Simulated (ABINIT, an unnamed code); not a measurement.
# NbC (Niobocarbide): phonons by linear response, part 4 of 4

Aim: the phonon dispersion of NbC (Niobocarbide), checked by a second program.

ABINIT 10.8.3; DFT LDA, scalar-relativistic, plane waves, PseudoDojo norm-conserving pseudopotentials.

So far, highest frequency (cm⁻¹): step 7 (dispersion) 671.

**9. Cross-check with the unnamed code**

A second program on the same cell, potentials, cutoff and meshes tests the implementation of the phonon response, not its convergence.

This step: DFT LDA, scalar-relativistic, plane waves, PseudoDojo norm-conserving pseudopotentials (unnamed code).

The input, input.yaml:

```yaml
crystal:
  lattice:
    - [0.0, 2.2145716106, 2.2145716106]
    - [2.2145716106, 0.0, 2.2145716106]
    - [2.2145716106, 2.2145716106, 0.0]
  atoms:
    - { symbol: Nb, position: [0.0, 0.0, 0.0] }
    - { symbol: C, position: [0.5, 0.5, 0.5] }
kpoints:
  mp_grid: { grid: [10, 10, 10] }
hamiltonian:
  xc: lda
  pseudopotentials: { kind: nc, accuracy: standard }
scf:
  occupations: { method: gaussian, width: 0.27211 }
output:
  eigenvalues: true
basis:
  ecutwfc: 1006.821
phonons:
  method: dfpt
  qmesh: [2, 2, 2]
  temperatures: { t_max: 1000, t_step: 50 }
  qpath:
    path:
      - [[0.0, 0.0, 0.0], [0.5, 0.0, 0.5], [0.625, 0.25, 0.625]]
      - [[0.375, 0.375, 0.75], [0.0, 0.0, 0.0], [0.5, 0.5, 0.5], [0.5, 0.25, 0.75], [0.5, 0.0, 0.5]]
    npoints: 10
  electrical_resistivity: { temperatures: [77, 300], mesh: [20, 20, 20] }
```

On the command line:

```sh
> dft run input.yaml --threads 4 --pin off --max-ram 16384MiB --backend cpu --events-out ev --progress --plain --runs-dir out
```

Output:

```text
Warning: basis.ecutwfc = 1006.821 eV is below the records' recommended 1115.666836 eV, and the density's cutoff is lower with it unless basis.ecutrho_ratio is high enough to keep the records' density cutoff: compare with a run at a higher cutoff
Engine: dft, x86_64-unknown-linux-gnu
Pseudopotentials: kind: nc
Pseudopotential: Nb, nc, valence charge 13, recommended cutoff 1115.666836 eV (normal), Nb.nc.paw (PseudoDojo's, or run here from an input of PseudoDojo's; its table is named by hamiltonian.pseudopotentials.accuracy)
Pseudopotential: C, nc, valence charge 4, recommended cutoff 1115.666836 eV (normal), C.nc.paw (PseudoDojo's, or run here from an input of PseudoDojo's; its table is named by hamiltonian.pseudopotentials.accuracy)
Functional definition: SPW92
  exchange = slater_x
  correlation = pw_c
Crystal: 2 atoms, lattice volume = 21.722 Å³
Basis set: ecut = 1006.821 eV, 1591 PW (Γ), exchange–correlation on 72×72×72 points (8 copies of the dense FFT grid, shifted against one another)
Bands: 13, of which v1, the nominal top of the filled ones, is band 9 counted from 1 (8 counted from 0)
Symmetry: 48 space group operations
k-points: 47 of 1000
Non-local potential: Nb, projectors of the file, l = 0: 2, l = 1: 2, l = 2: 2
Non-local potential: C, projectors of the file, l = 0: 2, l = 1: 2
Initial density: superposition of atomic densities (chi_scale 0.1, normalization cell, long waves kept (reshape's long-wave potential 0.00 eV rms))
Initial wavefunctions: pseudopotential atomic-orbital guess
Functional: x = slater, c = lda
SCF iter   1: F=—  HF=-1864.239518 eV  |F-HF|=—  |Δ(HF+E_count)|=         —  Δρ=1.70e-1  dr2=8.86e0  ethr=3.10e-3  ⟨swp⟩=6.2  Hψ=8796  notcnv=0
automatic band count: the SCF goes on with 17 bands, as 13 were too few: they end inside the smearing window of the response
preconditioner: auto → none  [insulator: Δε(μ)=0.332 eV  Ē_g=24.586 eV  σ=0.272 eV  W_gap=0.53  n_scr=8 (ndim 8)  ℏωp=30.9 eV  f_vac=0.000  D(μ)=0.52/eV (n_scr^D=0)  ε∞_Penn≈2.6]
SCF iter   2: F=—  HF=-1863.273311 eV  |F-HF|=—  |Δ(HF+E_count)|=   9.66e-1  Δρ=1.45e-1  dr2=5.63e0  ethr=3.10e-3  ⟨swp⟩=4.3  Hψ=2141  notcnv=0  defer=152
SCF iter   3: F=—  HF=-1861.978983 eV  |F-HF|=—  |Δ(HF+E_count)|=    1.29e0  Δρ=2.36e-2  dr2=7.23e-2  ethr=3.10e-3  ⟨swp⟩=3.4  Hψ=1785  notcnv=0  defer=139
SCF iter   4: F=—  HF=-1862.032459 eV  |F-HF|=—  |Δ(HF+E_count)|=   5.35e-2  Δρ=2.92e-2  dr2=2.16e-1  ethr=4.25e-4  ⟨swp⟩=2.5  Hψ=1562  notcnv=0  defer=137  recentre
SCF iter   5: F=—  HF=-1861.957792 eV  |F-HF|=—  |Δ(HF+E_count)|=   7.47e-2  Δρ=4.68e-3  dr2=4.77e-3  ethr=4.25e-4  ⟨swp⟩=2.1  Hψ=1082  notcnv=0  defer=137
SCF iter   6: F=—  HF=-1861.956319 eV  |F-HF|=—  |Δ(HF+E_count)|=   1.47e-3  Δρ=1.61e-3  dr2=6.28e-4  ethr=2.80e-5  ⟨swp⟩=2.3  Hψ=1038  notcnv=0  defer=137
SCF iter   7: F=—  HF=-1861.956103 eV  |F-HF|=—  |Δ(HF+E_count)|=   2.15e-4  Δρ=2.54e-4  dr2=1.61e-5  ethr=3.69e-6  ⟨swp⟩=2.6  Hψ=1074  notcnv=0  defer=137
SCF iter   8: F=—  HF=-1861.956104 eV  |F-HF|=—  |Δ(HF+E_count)|=   3.49e-7  Δρ=1.89e-5  dr2=8.47e-8  ethr=9.48e-8  ⟨swp⟩=2.7  Hψ=1088  notcnv=0  defer=137
SCF iter   9: F=—  HF=-1861.956101 eV  |F-HF|=—  |Δ(HF+E_count)|=   2.49e-6  Δρ=1.50e-6  dr2=4.68e-10  ethr=4.98e-10  ⟨swp⟩=3.0  Hψ=1282  notcnv=0  defer=136
SCF iter  10: F=-1861.956101 eV  HF=-1861.956101 eV  |F-HF|=9.09e-13  |Δ(HF+E_count)|=  2.24e-10  Δρ=9.83e-8  dr2=1.76e-12  ethr=1.00e-12  ⟨swp⟩=14.4  Hψ=6302  notcnv=0
SCF 1 converged in 10 iterations: F = -1861.956101 eV  dr2 = 1.76e-12
phonons: the bands overlap, so this run is a metal and interpolates without the dipole-dipole term. If the crystal is really an insulator or semiconductor, its LO-TO splitting is missing
NSCF: frozen V_eff on 47 k-points
NSCF: frozen V_eff on 102 k-points
DFPT response loops at q = (0, 0, 0) (fractional): preconditioner auto → Kerker (q_TF=auto, 2.619 Å⁻¹) (partly filled bands, converged f_vac=0.000); β = 1.00, the filter's whole step (`scf.mixing.beta` (0.50) is not read by the response loops under this deck's `scf.mixing.preconditioner`; to damp them name `kerker` or `kerker_dos`, under which they read `scf.mixing.beta`, and type it under 1.00, their step now; both keys bind the ground state too); Broyden in place of MSR1
NSCF: frozen V_eff on 564 k-points
DFPT response loops at q = (0, 0, -0.5) (fractional): mixed as the last ones told, above
NSCF: frozen V_eff on 342 k-points
DFPT response loops at q = (0, -0.5, -0.5) (fractional): mixed as the last ones told, above
Bands: 17, of which v1, the nominal top of the filled ones, is band 9 counted from 1 (8 counted from 0)
SCF iter   1: F=—  HF=-1864.239518 eV  |F-HF|=—  |Δ(HF+E_count)|=         —  Δρ=1.70e-1  dr2=8.86e0  ethr=3.10e-3  ⟨swp⟩=6.2  Hψ=5015  notcnv=0
SCF iter   2: F=—  HF=-1863.273311 eV  |F-HF|=—  |Δ(HF+E_count)|=   9.66e-1  Δρ=1.45e-1  dr2=5.63e0  ethr=3.10e-3  ⟨swp⟩=4.3  Hψ=2141  notcnv=0  defer=152
SCF iter   3: F=—  HF=-1861.978983 eV  |F-HF|=—  |Δ(HF+E_count)|=    1.29e0  Δρ=2.36e-2  dr2=7.23e-2  ethr=3.10e-3  ⟨swp⟩=3.4  Hψ=1785  notcnv=0  defer=139
SCF iter   4: F=—  HF=-1862.032459 eV  |F-HF|=—  |Δ(HF+E_count)|=   5.35e-2  Δρ=2.92e-2  dr2=2.16e-1  ethr=4.25e-4  ⟨swp⟩=2.5  Hψ=1562  notcnv=0  defer=137  recentre
SCF iter   5: F=—  HF=-1861.957792 eV  |F-HF|=—  |Δ(HF+E_count)|=   7.47e-2  Δρ=4.68e-3  dr2=4.77e-3  ethr=4.25e-4  ⟨swp⟩=2.1  Hψ=1082  notcnv=0  defer=137
SCF iter   6: F=—  HF=-1861.956319 eV  |F-HF|=—  |Δ(HF+E_count)|=   1.47e-3  Δρ=1.61e-3  dr2=6.28e-4  ethr=2.80e-5  ⟨swp⟩=2.3  Hψ=1038  notcnv=0  defer=137
SCF iter   7: F=—  HF=-1861.956103 eV  |F-HF|=—  |Δ(HF+E_count)|=   2.15e-4  Δρ=2.54e-4  dr2=1.61e-5  ethr=3.69e-6  ⟨swp⟩=2.6  Hψ=1074  notcnv=0  defer=137
SCF iter   8: F=—  HF=-1861.956104 eV  |F-HF|=—  |Δ(HF+E_count)|=   3.49e-7  Δρ=1.89e-5  dr2=8.47e-8  ethr=9.48e-8  ⟨swp⟩=2.7  Hψ=1088  notcnv=0  defer=137
SCF iter   9: F=—  HF=-1861.956101 eV  |F-HF|=—  |Δ(HF+E_count)|=   2.49e-6  Δρ=1.50e-6  dr2=4.68e-10  ethr=4.98e-10  ⟨swp⟩=3.0  Hψ=1282  notcnv=0  defer=136
SCF iter  10: F=-1861.956101 eV  HF=-1861.956101 eV  |F-HF|=1.14e-12  |Δ(HF+E_count)|=  2.24e-10  Δρ=9.81e-8  dr2=1.74e-12  ethr=1.00e-12  ⟨swp⟩=2.7  Hψ=2570  notcnv=0
SCF 2 converged in 10 iterations: F = -1861.956101 eV  dr2 = 1.74e-12
NSCF: frozen V_eff on 256 k-points
SCF converged after 10 iterations
Free energy (F): -1861.956101 eV
Harris-Foulkes:  -1861.956101 eV  (|F-HF|=9.09e-13)
Internal energy: -1861.937846 eV  (E = F + TS)
E sigma→0 (E₀):  -1861.946974 eV
Entropy (-TS):   -0.018255 eV (-9.128 meV/atom)
Fermi energy:    19.268047 eV
--- Per-component energies (eV) ---
  E_band       = -24.045281
  E_kinetic    = 604.431092
  E_local      = -893.384192  (includes V_loc(G=0)·N_el)
  E_nonlocal   = 207.911850
  E_hartree    = 195.872613
  E_xc         = -413.745058
  E_vxc        = -334.749263  (∫ρ·V_xc dr)
  E_ewald      = -1563.024151
  E_smearing   = -0.018255  (= −TS)
  E_closure    = 0.000000  (closes the sum)
  Σ components = -1861.956101   (vs F -1861.956101, Δ=0.00e0)
--- Band table (eV; the first three rows and the last of 47) ---
  k-point 0: bands = [... 5 lower, 17.8928, 17.8928, 17.8928, 19.0450, 19.0450, 19.0450, 19.6545, 19.6545, ... 4 higher]
  k-point 1: bands = [... 5 lower, 16.9156, 17.2886, 17.2886, 18.4160, 18.4160, 19.5614, 21.4053, 21.4053, ... 4 higher]
  k-point 2: bands = [... 5 lower, 15.3322, 15.9208, 15.9208, 19.0301, 19.0301, 20.1514, 23.6313, 23.6313, ... 4 higher]
  k-point 46: bands = [... 5 lower, 14.7635, 14.7859, 14.9690, 20.0613, 21.5730, 22.6554, 24.2579, 25.3411, ... 4 higher]
--- Phonons (Γ-DFPT): 2 representative perturbations + reference (Σ response iterations 8) ---
  ASR residual: 8.048e-5 → 0.000e0 eV/Å²; symmetrization residual: 3.461e-8 eV/Å²
  ASR residual per site (eV/Å²): 2.68e-5 8.05e-5
  Γ frequencies (cm⁻¹): 0.00 0.00 0.00 552.73 552.73 552.73
--- Phonons (arbitrary-q DFPT): 3 irreducible q on the 2×2×2 mesh ---
  q = [0.0000, 0.0000, 0.0000] (star 1, of the zone-centre solve; hermiticity 5.79e-9, symmetrization 5.95e-15): -0.00 -0.00 -0.00 552.73 552.73 552.73
  q = [0.0000, 0.0000, -0.5000] (star 4, 2 solved perturbations on 282 of 1000 k-point pairs; hermiticity 9.73e-15, symmetrization 8.61e-14): 123.16 123.16 171.50 608.78 608.78 671.32
  q = [0.0000, -0.5000, -0.5000] (star 3, 4 solved perturbations in 546 linear systems a pass and spin channel, the states on 171 of 1000 k-point pairs; hermiticity 2.48e-8, symmetrization 1.12e-13): 212.81 212.81 249.63 565.30 565.30 606.28
  sum rule: each row above includes the acoustic sum rule's correction from the zone centre's row sums; it moved no ω² by more than (1.35 cm⁻¹)²
  mesh force constants: q→R imaginary residual 2.39e-17; ASR residual 8.048e-5 → 0.000e0 eV/Å²; symmetrization residual 1.066e-14 eV/Å²
  interpolated dispersion: 62 rows × 6 modes
  density of states and harmonic sums: on the 24×24×24 q-mesh, interpolated from the force constants of a 2×2×2 supercell (no non-analytic term)
  largest difference from the sums on the solved wave vectors: F 5.42e-2 eV, S 8.65e-5 and C_V 3.23e-5 eV/K
  zero-point energy: 0.143229 eV/cell   skipped modes (ω ≤ 0): 3   left out of the sums: 3.62e-5 of the cell's modes: C_V's classical limit lies that fraction below 3 k_B per atom; for a crystal, a wire or a layer, F and S can be off by more, and a phonons.interpolated_qmesh denser along its periods is the remedy for the sampling
--- Electrical resistivity: potentials and phonons of a 2×2×2 supercell ---
  scattering by harmonic phonons alone, with no dipole-dipole term; scattering by other electrons, impurities, surfaces and spin disorder is left out, and so is spin–orbit coupling
  the resistivity is that of a variational response, whose dependence on the energy is improved iteratively
  at the Fermi level of each mesh (of a tensor a third of its trace):
           mesh   spin    states/(eV spin)  plasma energy (eV)         λ      λ_tr    ħω_log (meV)
       20×20×20                     0.3520              7.5821    0.8291    0.9933          27.654
       10×10×10                     0.3440              7.4645    0.7984    0.9607          27.391
          5×5×5                     0.3901              7.0335    0.8829    1.0648          27.511
  resistivity on the deck's mesh, µΩ·cm:
     T (K)       trace/3  mesh converged            xx            yy            zz    lowest order   relaxation time
     77.00      1.4079e0             yes      1.4079e0      1.4079e0      1.4079e0        1.9105e0          1.3350e0
    300.00      1.7242e1             yes      1.7242e1      1.7242e1      1.7242e1        1.7839e1          1.4656e1
  mean free path at 77 K (of a tensor a third of its trace): 61.6 nm by what each carries, 50.3 by the Fermi surface alone
  Hall coefficient in a weak field at 77 K (a third of the trace): -9.646e-11 m³/C (as a tensor it moves by 5.1 % between the two finest meshes); by each state's relaxation time: -9.999e-11 m³/C; by a constant relaxation time: -8.521e-11 m³/C
  mean free path at 300 K (of a tensor a third of its trace): 4.22 nm by what each carries, 4.11 by the Fermi surface alone
  Hall coefficient in a weak field at 300 K (a third of the trace): -7.119e-11 m³/C (as a tensor it moves by 7.0 % between the two finest meshes); by each state's relaxation time: -8.527e-11 m³/C; by a constant relaxation time: -8.493e-11 m³/C
  the resistivity times a path that all electrons share, by the Fermi surface of the deck's mesh alone (a third of the trace): 7.088e-16 Ω·m²
  not converged in the mesh (λ; λ_tr): between neighbouring meshes, the two finest first, λ moves by 3.70 % and 10.58 %, λ_tr by 3.27 % and 10.83 % and the resistivity by up to 1.21 % and 24.94 %; an estimate, no bound, puts it up to 1.2e-7 % above the Boltzmann equation's exact value after up to 5 iterations (at most 30 are made, fewer where the estimate is under 1.0e-6 % of each spin channel's own resistivity)
  vibrations of 8 cells: unjudged by the run; compare a larger repeat
  the changes of the potential over all sites missed a rigid shift's by 0.00 % (the site terms' by 0.00 %)
  between the force constants' wavevectors the phonons are obtained by Fourier interpolation alone: along a vector of fewer than three repeats the shortest translation of the supercell is 6.264 Å, and under 7.500 Å the phonon self-energy is left out by default: enlarge phonons.supercell (under dfpt, phonons.qmesh)
```

Wall time 86 s (4 threads of Intel Xeon Platinum 8259CL at 2.50GHz (Skylake/Cascade Lake), shared host); peak memory 1.1 GiB; 5.5 min of CPU time.

This step gave:

```yaml
sum_rule_residual_before_enforcement: 8.05e-5 eV/Å²
highest_optical_zone_centre_mode_no_lo_to_term: 552.7 cm⁻¹
lowest_optical_zone_centre_mode: 552.7 cm⁻¹
lowest_mode_on_the_q_mesh_acoustic_ones_at_the_zone_centre_apart: 123.2 cm⁻¹
```

**10. The two compared: ABINIT PseudoDojo and the unnamed code, PseudoDojo**

Numbers from this step:

```yaml
root_mean_square_difference: 0.09 cm⁻¹
largest_difference: 0.14 cm⁻¹
root_mean_square_difference_on_the_path: 0 cm⁻¹
largest_difference_on_the_path: 0.1 cm⁻¹
```

The 12 of 15 modes that differ most. Frequencies side by side:

```
q (reciprocal lattice)  mode  ABINIT PseudoDojo (cm⁻¹)  unnamed, PseudoDojo (cm⁻¹)
                 0 0 0     4                     552.9                      552.7
                 0 0 0     5                     552.9                      552.7
                 0 0 0     6                     552.9                      552.7
               0.5 0 0     1                     123.1                      123.2
               0.5 0 0     2                     123.1                      123.2
               0.5 0 0     4                     608.9                      608.8
               0.5 0 0     5                     608.9                      608.8
               0.5 0 0     6                     671.4                      671.3
             0.5 0.5 0     3                     249.6                      249.6
             0.5 0.5 0     4                     565.4                      565.3
             0.5 0.5 0     5                     565.4                      565.3
             0.5 0.5 0     6                     606.4                      606.3
```

The interpolated bands of the two lie on top of each other.

At the solved wavevectors the largest difference (acoustic modes at Γ apart) is 0.02 % of the highest mode.

**11. Summary of results**

* space group after relaxation: Fm-3m
* volume per atom: 10.9 Å³
* highest optical zone-centre mode (no LO-TO term): 552.9 cm⁻¹
* q mesh: 2×2×2
* lowest mode on the q mesh (acoustic ones at the zone centre apart): 123.1 cm⁻¹
* imaginary modes on the q mesh: none
* largest difference from the unnamed code, PseudoDojo: 0.14 cm⁻¹

NbC (Niobocarbide) is dynamically stable on the 2×2×2 mesh; its spectrum reaches 671 cm⁻¹. At the LDA level the optical modes of NbC (Niobocarbide) at the zone centre lie at 553 cm⁻¹. The base run prints -0.81 GPa, mostly the error of a finite basis; the relaxation, with a smoothed and higher cutoff, had brought the cell to rest. ABINIT PseudoDojo and the unnamed code, PseudoDojo agree to 0.14 cm⁻¹ (0.02 % of the highest mode compared) on all solved modes but the acoustic ones at Γ, without the LO-TO term. These are harmonic frequencies at zero temperature: anharmonic shifts and linewidths and thermal expansion are left out. In a metal the frequencies hang on the k mesh and the smearing, most of all near Kohn anomalies. The runs are without spin polarisation, although the cell has an odd electron count or an open d or f shell, so a magnetic state was not tested. The unnamed code warns that the cutoff lies 10 % under the one recommended for these files; agreement at one cutoff is not convergence. Electron-phonon sums were run after this but are left out, since no second program bore their λ out within 30 %; a λ that a log prints is not taken as a result. The q mesh stands for a supercell only 6.3 Å across, so branches between the solved wavevectors are rough.

[Host names and launcher messages were left out of these logs when they were recorded.]

[Logs are printed without paths, hosts, clocks, repeated set-up lines and the standing remarks that a program may print on its own settings, such as how far it seeks lower states.]

[Hosts, paths, dates, database ids (printed as entryN), source tags and the programs' standing remarks are cut or masked in the printed files.]
